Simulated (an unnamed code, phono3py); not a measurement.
**CaF2 (Fluorite, Fm-3m): thermal conductivity with phono3py**

Aim: with force constants in hand, see how mesh, solver, isotopes and boundaries change the conductivity of CaF2 (Fluorite).

Measurements to reproduce:
- thermal conductivity 9.76 W/m/K near room temperature (given in “Predicting the lattice thermal conductivity of solids by solving the Boltzmann transport equation: AFLOW - AAPL an automated, accurate and efficient framework”, 2017, arXiv:1611.05481)

Program: the unnamed code and phono3py 4.10.0. Level of theory: DFT r2SCAN, scalar-relativistic, plane waves, PAW, in the first sound run; inputs show where later runs differ. Results are calculated unless marked as measured.

### 1. Set-up

It takes space group Fm-3m (No. 225, cubic). The conventional cell has a = 5.439 Å, b = 5.439 Å, c = 5.439 Å, α = 90.00°, β = 90.00°, γ = 90.00°. Ca has 8 F at 2.36 Å nearest. Nearest to F lie 4 Ca at 2.36 Å. Farther neighbours and most contacts between anions are not listed.

Coordinates:

```cif
data_structure
_symmetry_space_group_name_H-M 'Fm-3m'
_symmetry_Int_Tables_number 225
_cell_length_a 5.4391
_cell_length_b 5.4391
_cell_length_c 5.4391
_cell_angle_alpha 90.000
_cell_angle_beta 90.000
_cell_angle_gamma 90.000
_cell_volume 160.91
loop_
_atom_site_label
_atom_site_type_symbol
_atom_site_symmetry_multiplicity
_atom_site_Wyckoff_symbol
_atom_site_fract_x
_atom_site_fract_y
_atom_site_fract_z
_atom_site_occupancy
Ca1 Ca 4 a 0.00000 0.00000 0.00000 1
F1 F 8 c 0.25000 0.75000 0.75000 1
```

### 2. Where the constants come from

File input.yaml:

```yaml
crystal:
  lattice:
    - [0.0, 2.7195741635, 2.7195741635]
    - [2.7195741635, 0.0, 2.7195741635]
    - [2.7195741635, 2.7195741635, 0.0]
  atoms:
    - { symbol: Ca, position: [0.0, 0.0, 0.0] }
    - { symbol: F, position: [0.25, 0.25, 0.25] }
    - { symbol: F, position: [0.75, 0.75, 0.75] }
kpoints:
  mp_grid: { grid: [6, 6, 6] }
hamiltonian:
  xc: r2scan
scf:
  occupations: { method: fixed }
output:
  eigenvalues: true
phonons:
  method: fd
  dielectric: true
  qmesh: [6, 6, 6]
  temperatures: { t_max: 1000, t_step: 50 }
  qpath:
    path:
      - [[0.0, 0.0, 0.0], [0.5, 0.0, 0.5], [0.5, 0.25, 0.75], [0.375, 0.375, 0.75], [0.0, 0.0, 0.0], [0.5, 0.5, 0.5], [0.625, 0.25, 0.625], [0.5, 0.25, 0.75], [0.5, 0.5, 0.5], [0.375, 0.375, 0.75]]
      - [[0.625, 0.25, 0.625], [0.5, 0.0, 0.5]]
    npoints: 10
  third_order: { supercell: [3, 3, 3], pair_cutoff: 4.61 }
  lattice_thermal_conductivity:
    qmesh: [19, 19, 19]
    temperatures: [100.0, 150.0, 200.0, 300.0, 400.0, 500.0, 600.0, 800.0]
    isotope_mass_variance: [{ species: Ca, variance: 0.0002976 }, { species: F, variance: 0.0 }]
    solution: relaxation_time
```

The run is started by

```console
> dft run input.yaml --threads 18 --pin off --max-ram 92160MiB --backend cuda --events-out ev --progress --plain --runs-dir out
```

Elapsed: 9.1 min, on 1 × NVIDIA GB200 with 18 threads of Arm Neoverse V2, shared host; peak memory 2.2 GiB; 21 min of CPU time.

This step gave:

```yaml
highest_frequency: 474.3 cm⁻¹
kappa_at_300_k_relaxation_time: 12.11 W/m/K
dipole_term: run
third_order_blocks: 2139
```

### 3. Relaxation-time solution

The base run: each mode relaxes on its own with natural isotopes, and rates are split into normal and umklapp parts.

This step: DFT r2SCAN, scalar-relativistic, plane waves, PAW; phono3py on the unnamed code's force constants (phono3py 4.10.0).

File phono3py.yaml:

```yaml
phono3py:
  version: "4.10.0"
  frequency_unit_conversion_factor: 15.633302
  symmetry_tolerance: 1.00000e-05

physical_unit:
  atomic_mass: "AMU"
  length: "angstrom"

space_group:
  type: "Fm-3m"
  number: 225
  Hall_symbol: "-F 4 2 3"

primitive_matrix:
- [  1.000000000000000,  0.000000000000000,  0.000000000000000 ]
- [  0.000000000000000,  1.000000000000000,  0.000000000000000 ]
- [  0.000000000000000,  0.000000000000000,  1.000000000000000 ]

supercell_matrix:
- [   3,   0,   0 ]
- [   0,   3,   0 ]
- [   0,   0,   3 ]

# [primitive_cell block left out]
unit_cell:
  lattice:
  - [     0.000000000000000,     2.719574163500000,     2.719574163500000 ] # a
  - [     2.719574163500000,     0.000000000000000,     2.719574163500000 ] # b
  - [     2.719574163500000,     2.719574163500000,     0.000000000000000 ] # c
  points:
  - symbol: Ca # 1
    coordinates: [  0.000000000000000,  0.000000000000000,  0.000000000000000 ]
    mass: 40.078000
    reduced_to: 1
  - symbol: F # 2
    coordinates: [  0.250000000000000,  0.250000000000000,  0.250000000000000 ]
    mass: 18.998403
    reduced_to: 2
  - symbol: F # 3
    coordinates: [  0.750000000000000,  0.750000000000000,  0.750000000000000 ]
    mass: 18.998403
    reduced_to: 3

# [supercell block left out]
phonon_supercell_matrix:
- [   6,   0,   0 ]
- [   0,   6,   0 ]
- [   0,   0,   6 ]

# [phonon_primitive_cell block left out]
# [phonon_supercell block left out]
nac:
  born_effective_charge:
  - # 1 (Ca)
    - [  2.345434531981800,  0.000000000000000,  0.000000000000000 ]
    - [  0.000000000000000,  2.345434531981800,  0.000000000000000 ]
    - [  0.000000000000000,  0.000000000000000,  2.345434531981800 ]
  - # 2 (F)
    - [ -1.172717265990900,  0.000000000000000,  0.000000000000000 ]
    - [  0.000000000000000, -1.172717265990900,  0.000000000000000 ]
    - [  0.000000000000000,  0.000000000000000, -1.172717265990900 ]
  - # 3 (F)
    - [ -1.172717265990900,  0.000000000000000,  0.000000000000000 ]
    - [  0.000000000000000, -1.172717265990900,  0.000000000000000 ]
    - [  0.000000000000000,  0.000000000000000, -1.172717265990900 ]
  dielectric_constant:
    - [  2.191623522200956,  0.000000000000000,  0.000000000000000 ]
    - [  0.000000000000000,  2.191623522200956,  0.000000000000000 ]
    - [  0.000000000000000,  0.000000000000000,  2.191623522200956 ]
  unit_conversion_factor: 14.399645
```

The run is started by

```console
> phono3py phono3py.yaml --mesh 19 19 19 --br --isotope --nu --ts 100 150 200 300 400 500 600 800
```

The log of the run:

```text
Rust backend (phonors) using rayon (8 threads).
Running in phono3py.load mode.
Spglib version 2.8.0
----------------------------- General settings -----------------------------
Run mode: conductivity-RTA
HDF5 data compression filter: gzip
Crystal structure was read from "phono3py.yaml".
Supercell (dim): [3 3 3]
Phonon supercell (dim-fc2): [6 6 6]
Primitive matrix:
  [1. 0. 0.]
  [0. 1. 0.]
  [0. 0. 1.]
Spacegroup: Fm-3m (225)
Use -v option to watch primitive cell, unit cell, and supercell structures.
NAC parameters were read from "phono3py.yaml".
fc3 was read from "fc3.hdf5".
fc2 was read from "fc2.hdf5".
----------------------------- Force constants ------------------------------
Max drift of fc3: -0.00050000 (yxz) -0.00050000 (yxz) -0.00050000 (yzx)
Max drift of fc2: 0.00250000 (xx) 0.00250000 (xx)
--------------------------- Calculation settings ---------------------------
Non-analytical term correction (NAC): True
NAC unit conversion factor:  14.39964
BZ integration: Tetrahedron-method
Temperature:  100.0  150.0  200.0  300.0  400.0 ... 800.0
Cutoff frequency: 0.01
Mesh sampling: [ 19 19 19 ]
Generating grid system ... [ 19 19 19 ]
fc3-r2q-transformation over three atoms: True
========================== Warning ==========================
 Phonon frequency of band index 1 at Gamma is calculated to be 0.101635.
 But this frequency is forced to be zero.
=============================================================
========================== Warning ==========================
 Phonon frequency of band index 2 at Gamma is calculated to be 0.101635.
 But this frequency is forced to be zero.
=============================================================
========================== Warning ==========================
 Phonon frequency of band index 3 at Gamma is calculated to be 0.101635.
 But this frequency is forced to be zero.
=============================================================
--------------------------- Phonon calculations ----------------------------
Use NAC by Gonze et al. (no real space sum in current implementation)
  PRB 50, 13035(R) (1994), PRB 55, 10355 (1997)
  G-cutoff distance: 1.21, Number of G-points: 307, Lambda: 0.19
Running harmonic phonon calculations...
-------------------- Lattice thermal conductivity (RTA) --------------------
Running heat capacity calculations...
Running velocity calculations...
Running isotope scattering calculations with tetrahedron method...
======================= Grid point 0 (1/220) =======================
q-point: ( 0.00  0.00  0.00)
Boundary mean free path (millimeter): 1000.000
Mass variance parameters: 2.98e-04 0.00e+00 0.00e+00
Number of triplets: 220
Frequency     group velocity (x, y, z)     |gv|
   0.102   (   0.000    0.000    0.000)    0.000
   0.102   (   0.000    0.000    0.000)    0.000
   0.102   (   0.000    0.000    0.000)    0.000
   7.857   (   0.000    0.000    0.000)    0.000
   7.857   (   0.000    0.000    0.000)    0.000
   7.857   (   0.000    0.000    0.000)    0.000
   9.830   (   0.000    0.000    0.000)    0.000
   9.830   (   0.000    0.000    0.000)    0.000
   9.830   (   0.000    0.000    0.000)    0.000
======================= Grid point 1 (2/220) =======================
q-point: ( 0.05  0.00  0.00)
Boundary mean free path (millimeter): 1000.000
Mass variance parameters: 2.98e-04 0.00e+00 0.00e+00
Number of triplets: 670
Frequency     group velocity (x, y, z)     |gv|
   0.683   ( -22.831   22.831   22.831)   39.545
   0.683   ( -22.831   22.831   22.831)   39.545
   1.093   ( -37.236   37.236   37.236)   64.495
   7.861   (  -0.289    0.289    0.289)    0.501
   7.861   (  -0.289    0.289    0.289)    0.501
   9.812   (   1.256   -1.256   -1.256)    2.175
   9.812   (   1.256   -1.256   -1.256)    2.175
[...]
[217 grid points left out]
======================= Grid point 1647 (220/220) =======================
q-point: (-0.26  0.47  0.21)
Boundary mean free path (millimeter): 1000.000
Mass variance parameters: 2.98e-04 0.00e+00 0.00e+00
Number of triplets: 1810
Frequency     group velocity (x, y, z)     |gv|
[...]
5.124   (  -9.030   -6.336    0.000)   11.031
   5.982   (   9.041    0.700   -0.000)    9.068
   7.686   (  -6.471   29.581   -0.000)   30.280
   7.886   (   1.049  -11.090    0.000)   11.139
   8.250   (   1.520   16.944   -0.000)   17.012
   8.543   (  -1.847  -33.307    0.000)   33.358
  10.629   (   2.117    2.595   -0.000)    3.349
  11.375   (   0.559   -2.038    0.000)    2.113
=================== End of collection of collisions ===================
----------- Thermal conductivity (W/m-k) with tetrahedron method -----------
#  T(K)        xx         yy         zz         yz         xz         xy
  100.0      43.562     43.562     43.562     -0.000     -0.000      0.000
  150.0      24.616     24.616     24.616     -0.000     -0.000      0.000
  200.0      17.672     17.672     17.672     -0.000     -0.000      0.000
  300.0      11.516     11.516     11.516     -0.000     -0.000      0.000
  400.0       8.590      8.590      8.590     -0.000     -0.000      0.000
  500.0       6.859      6.859      6.859     -0.000     -0.000      0.000
  600.0       5.712      5.712      5.712     -0.000     -0.000      0.000
  800.0       4.282      4.282      4.282     -0.000     -0.000      0.000

Thermal conductivity related properties were written into
"kappa-m191919.hdf5".
Summary of calculation was written in "phono3py.yaml".
```

Run time: 84 s. Hardware: 8 threads of Arm Neoverse V1, shared host; peak memory 0.17 GiB.

Numbers from this step:

* κ at 300 K: 11.52 W/m/K
* κ xx, yy, zz at 300 K: 11.52, 11.52, 11.52 W/m/K
* normal share of three-phonon scattering at 300 K: 0.498

W/m/K. Kappa, by row:

```csv
T (K),xx,yy,zz,yz,xz,xy
100,43.56,43.56,43.56,0,0,0
150,24.62,24.62,24.62,0,0,0
200,17.67,17.67,17.67,0,0,0
300,11.52,11.52,11.52,0,0,0
400,8.59,8.59,8.59,0,0,0
500,6.859,6.859,6.859,0,0,0
600,5.712,5.712,5.712,0,0,0
800,4.282,4.282,4.282,0,0,0
```

Table of lattice thermal conductivity, xx by temperature:

```csv
temperature (K),"lattice thermal conductivity, xx (W/m/K)"
100,43.6
150,24.6
200,17.7
300,11.5
400,8.59
500,6.86
600,5.71
800,4.28
```

Mean scattering rate at 300 K against frequency:

```csv
frequency (THz),normal (1/ps),umklapp (1/ps)
0.30,1.8e-8,0
0.89,0.0384,0.0062
1.48,0.0849,0.0253
2.08,0.139,0.0686
2.67,0.21,0.126
3.26,0.252,0.197
3.85,0.261,0.238
4.45,0.338,0.436
5.04,0.345,0.533
5.63,0.275,0.456
6.23,0.324,0.413
6.82,0.363,0.35
7.41,0.363,0.291
8.01,0.362,0.262
8.60,0.407,0.378
9.19,0.458,0.53
9.78,0.514,0.564
10.38,0.402,0.87
10.97,0.899,1.39
11.56,1.02,1.79
12.16,1.78,2.56
12.75,3.15,2.67
13.34,3.18,2.22
13.94,3.69,1.29
```

The base value at 300 K is 11.5 W/(m K).

The lattice thermal conductivity, xx is 11.5 W/m/K at 300 K, going as T^-1.0 above 200 K.

### 4. Two programs, one set of constants

This step: DFT r2SCAN, scalar-relativistic, plane waves, PAW (unnamed code).

The unnamed code's figure includes its coherence part. Comparison, by row:

```csv
T (K),unnamed-code RTA (W/m/K),phono3py RTA (W/m/K),difference (%)
100,44.31,43.56,-1.69
150,25.22,24.62,-2.38
200,18.26,17.67,-3.23
300,12.11,11.52,-4.87
400,9.188,8.59,-6.51
500,7.461,6.859,-8.07
600,6.318,5.712,-9.59
800,4.896,4.282,-12.54
```

### 5. Without isotopes, third order supercell 3×3×3, supercell 6×6×6

Leaving out the isotope term shows how much the natural mass disorder scatters.

This step: DFT r2SCAN, scalar-relativistic, plane waves, PAW; phono3py on the unnamed code's force constants (phono3py 4.10.0).

phono3py.yaml is that of step 3.

The run is started by

```console
> phono3py phono3py.yaml --mesh 19 19 19 --br --ts 100 150 200 300 400 500 600 800
```

The log of the run:

```text
[banner, memory and clock lines left out]
Rust backend (phonors) using rayon (8 threads).
Running in phono3py.load mode.
Spglib version 2.8.0
----------------------------- General settings -----------------------------
Run mode: conductivity-RTA
HDF5 data compression filter: gzip
Crystal structure was read from "phono3py.yaml".
Supercell (dim): [3 3 3]
Phonon supercell (dim-fc2): [6 6 6]
Primitive matrix:
  [1. 0. 0.]
  [0. 1. 0.]
  [0. 0. 1.]
Spacegroup: Fm-3m (225)
Use -v option to watch primitive cell, unit cell, and supercell structures.
NAC parameters were read from "phono3py.yaml".
fc3 was read from "fc3.hdf5".
fc2 was read from "fc2.hdf5".
----------------------------- Force constants ------------------------------
Max drift of fc3: -0.00050000 (yxz) -0.00050000 (yxz) -0.00050000 (yzx)
Max drift of fc2: 0.00250000 (xx) 0.00250000 (xx)
--------------------------- Calculation settings ---------------------------
Non-analytical term correction (NAC): True
NAC unit conversion factor:  14.39964
BZ integration: Tetrahedron-method
Temperature:  100.0  150.0  200.0  300.0  400.0 ... 800.0
Cutoff frequency: 0.01
Mesh sampling: [ 19 19 19 ]
Generating grid system ... [ 19 19 19 ]
fc3-r2q-transformation over three atoms: True
========================== Warning ==========================
 Phonon frequency of band index 1 at Gamma is calculated to be 0.101635.
 But this frequency is forced to be zero.
========================== Warning ==========================
 Phonon frequency of band index 2 at Gamma is calculated to be 0.101635.
 But this frequency is forced to be zero.
========================== Warning ==========================
 Phonon frequency of band index 3 at Gamma is calculated to be 0.101635.
 But this frequency is forced to be zero.
--------------------------- Phonon calculations ----------------------------
  PRB 50, 13035(R) (1994), PRB 55, 10355 (1997)
  G-cutoff distance: 1.21, Number of G-points: 307, Lambda: 0.19
Running harmonic phonon calculations...
-------------------- Lattice thermal conductivity (RTA) --------------------
Running heat capacity calculations...
Running velocity calculations...
======================= Grid point 0 (1/220) =======================
q-point: ( 0.00  0.00  0.00)
Boundary mean free path (millimeter): 1000.000
Number of triplets: 220
Frequency     group velocity (x, y, z)     |gv|
   0.102   (   0.000    0.000    0.000)    0.000
   0.102   (   0.000    0.000    0.000)    0.000
   0.102   (   0.000    0.000    0.000)    0.000
   7.857   (   0.000    0.000    0.000)    0.000
   7.857   (   0.000    0.000    0.000)    0.000
   7.857   (   0.000    0.000    0.000)    0.000
   9.830   (   0.000    0.000    0.000)    0.000
   9.830   (   0.000    0.000    0.000)    0.000
   9.830   (   0.000    0.000    0.000)    0.000
======================= Grid point 1 (2/220) =======================
q-point: ( 0.05  0.00  0.00)
Boundary mean free path (millimeter): 1000.000
Number of triplets: 670
Frequency     group velocity (x, y, z)     |gv|
   0.683   ( -22.831   22.831   22.831)   39.545
   0.683   ( -22.831   22.831   22.831)   39.545
   1.093   ( -37.236   37.236   37.236)   64.495
   7.861   (  -0.289    0.289    0.289)    0.501
   7.861   (  -0.289    0.289    0.289)    0.501
   9.812   (   1.256   -1.256   -1.256)    2.175
   9.812   (   1.256   -1.256   -1.256)    2.175
[...]
[217 grid points left out]
======================= Grid point 1647 (220/220) =======================
q-point: (-0.26  0.47  0.21)
Boundary mean free path (millimeter): 1000.000
Number of triplets: 1810
Frequency     group velocity (x, y, z)     |gv|
[...]
5.124   (  -9.030   -6.336    0.000)   11.031
   5.982   (   9.041    0.700   -0.000)    9.068
   7.686   (  -6.471   29.581   -0.000)   30.280
   7.886   (   1.049  -11.090    0.000)   11.139
   8.250   (   1.520   16.944   -0.000)   17.012
   8.543   (  -1.847  -33.307    0.000)   33.358
  10.629   (   2.117    2.595   -0.000)    3.349
  11.375   (   0.559   -2.038    0.000)    2.113
=================== End of collection of collisions ===================
----------- Thermal conductivity (W/m-k) with tetrahedron method -----------
#  T(K)        xx         yy         zz         yz         xz         xy
  100.0      44.896     44.896     44.896     -0.000     -0.000      0.000
  150.0      25.066     25.066     25.066     -0.000     -0.000      0.000
  200.0      17.905     17.905     17.905     -0.000     -0.000      0.000
  300.0      11.615     11.615     11.615     -0.000     -0.000      0.000
  400.0       8.645      8.645      8.645     -0.000     -0.000      0.000
  500.0       6.894      6.894      6.894     -0.000     -0.000      0.000
  600.0       5.736      5.736      5.736     -0.000     -0.000      0.000
  800.0       4.296      4.296      4.296     -0.000     -0.000      0.000

Thermal conductivity related properties were written into
"kappa-m191919.hdf5".
Summary of calculation was written in "phono3py.yaml".
```

The job ended after 79 s (8 threads; peak memory 0.17 GiB; 9.7 min of CPU time).

Numbers from this step:

```
κ at 300 K            : 11.61 W/m/K
κ xx, yy, zz at 300 K : 11.61, 11.61, 11.61 W/m/K
```

W/m/K. Kappa, by row:

```csv
T (K),xx,yy,zz,yz,xz,xy
100,44.9,44.9,44.9,0,0,0
150,25.07,25.07,25.07,0,0,0
200,17.9,17.9,17.9,0,0,0
300,11.61,11.61,11.61,0,0,0
400,8.645,8.645,8.645,0,0,0
500,6.894,6.894,6.894,0,0,0
600,5.736,5.736,5.736,0,0,0
800,4.296,4.296,4.296,0,0,0
```

κ at 300 K goes from 11.5 in the base run to 11.6 W/(m K).

(Continued in part 2 of 5.)

[Logs are printed without paths, hosts, clocks, repeated set-up lines and the standing remarks that a program may print on its own settings, such as how far it seeks lower states.]

[Hosts, paths, dates, database ids (printed as entryN), source tags and the programs' standing remarks are cut or masked in the printed files.]

[A step with changed settings may run another functional than the one named; its input shows which.]
